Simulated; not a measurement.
Planning a run of the program on GaS (P6_3/mmc). The input:

```yaml
crystal:
  lattice:
    - [3.585, 0.0, 0.0]
    - [-1.7925, 3.1047010726, 0.0]
    - [0.0, 0.0, 15.5]
  atoms:
    - { symbol: Ga, position: [0.3333333333, 0.6666666667, 0.17] }
    - { symbol: Ga, position: [0.6666666667, 0.3333333333, 0.67] }
    - { symbol: Ga, position: [0.3333333333, 0.6666666667, 0.33] }
    - { symbol: Ga, position: [0.6666666667, 0.3333333333, 0.83] }
    - { symbol: S, position: [0.3333333333, 0.6666666667, 0.6] }
    - { symbol: S, position: [0.6666666667, 0.3333333333, 0.1] }
    - { symbol: S, position: [0.3333333333, 0.6666666667, 0.9] }
    - { symbol: S, position: [0.6666666667, 0.3333333333, 0.4] }
kpoints:
  mp_grid: { grid: [6, 6, 2] }
hamiltonian:
  xc: { exchange: pbe, correlation: pbe, exx: { coeff: 0.3 } }
scf:
  occupations: { method: fixed }
gw:
  n_empty_bands: 719
  ecut_chi: 150.0
  qp_bands: [v2, c2]
  qp_kpoints: band_edges
  screening: { model: contour_deformation }
```

```sh
dft run input.yaml --threads 3 --pin off --max-ram 92160MiB --backend cuda --events-out ev --progress --plain --runs-dir out --devices 1 --max-vram 13GiB  # rebuilt from the run's record
```

Question: Estimate wall time and host memory on 1 × NVIDIA H100 80GB HBM3 (shared by 6 runs) with 3 threads of AMD EPYC 7R13 (Zen 3), shared host.

It took 2.9 min; on shared hardware allow 88 s to 5.9 min. Peak host memory was 3.4 GiB. The sizes that set the cost: 3333 plane waves a state, 14 irreducible k points, 757 bands summed, 739 plane waves in the screening and 16 SCF cycles.

The screening grows as filled bands × empty bands × pairs of k points, times the square of the screening basis for the matrix.

[Paths, hosts, dates, memory and timing lines, banners, echoed tables and standing remarks are left out of the program output.]

[Logs are printed without paths, hosts, clocks, repeated set-up lines and the standing remarks that a program may print on its own settings, such as how far it seeks lower states.]

[Runs of the session that timed out or met a known fault of the program may be left out.]

[Cells called generated may have been cut or substituted from an entry of the Crystallography Open Database or the Materials Project.]

[Hosts, paths, dates, database ids (printed as entryN), source tags and the programs' standing remarks are cut or masked in the printed files.]
